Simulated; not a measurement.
# Direct or indirect: AgBr (Fm-3m)

```
Ag Br
1.0
     0.00000    2.87015    2.87015
     2.87015    0.00000    2.87015
     2.87015    2.87015    0.00000
Ag Br
1 1
Direct
  0.00000 0.00000 0.00000
  0.50000 0.50000 0.50000
```

Method: PBE, independent particles, without spin-orbit coupling, line width 0.1 eV (Gaussian). The band structure gives a fundamental gap of 0.67 eV. The spectrum of vertical transitions near the edge:

| E (eV) | Im ε, E ∥ xyz |
| --- | --- |
| 0.18 | 0.00 |
| 0.36 | 0.00 |
| 0.54 | 0.00 |
| 0.72 | 0.00 |
| 0.90 | 0.00 |
| 1.08 | 0.00 |
| 1.26 | 0.00 |
| 1.44 | 0.00 |
| 1.62 | 0.00 |
| 1.80 | 0.00 |
| 1.98 | 0.00 |
| 2.16 | 0.00 |
| 2.34 | 0.00 |
| 2.52 | 0.12 |
| 2.70 | 1.29 |
| 2.88 | 2.01 |
| 3.06 | 2.43 |
| 3.24 | 2.76 |
| 3.42 | 3.06 |
| 3.60 | 3.42 |
| 3.78 | 5.12 |

Question: Is the gap direct or indirect, and about where do vertical transitions set in?

Answer: Indirect, by the band path, whose least direct gap is 2.61 eV. The curves fit this: they stay near zero above 0.67 eV and rise only from about 2.6 eV, though a forbidden direct transition would look alike. Lines are broadened by 0.1 eV, which spreads the edge, and phonons, which would give weak absorption from the fundamental gap up, are left out.

Run times and hardware (PBE, AgBr, 2 atoms, k-mesh 7×7×7, cutoff 420 eV), all on 4 threads of Intel Xeon Platinum 8375C at 2.90GHz (Ice Lake), shared host:

| run | dense mesh | wall time |
| --- | --- | --- |
| SCF and bands | – | 1.9 s |
| SCF and optical response | 8×8×8 | 4.3 s |

[Logs are printed without paths, hosts, clocks, repeated set-up lines and the standing remarks that a program may print on its own settings, such as how far it seeks lower states.]
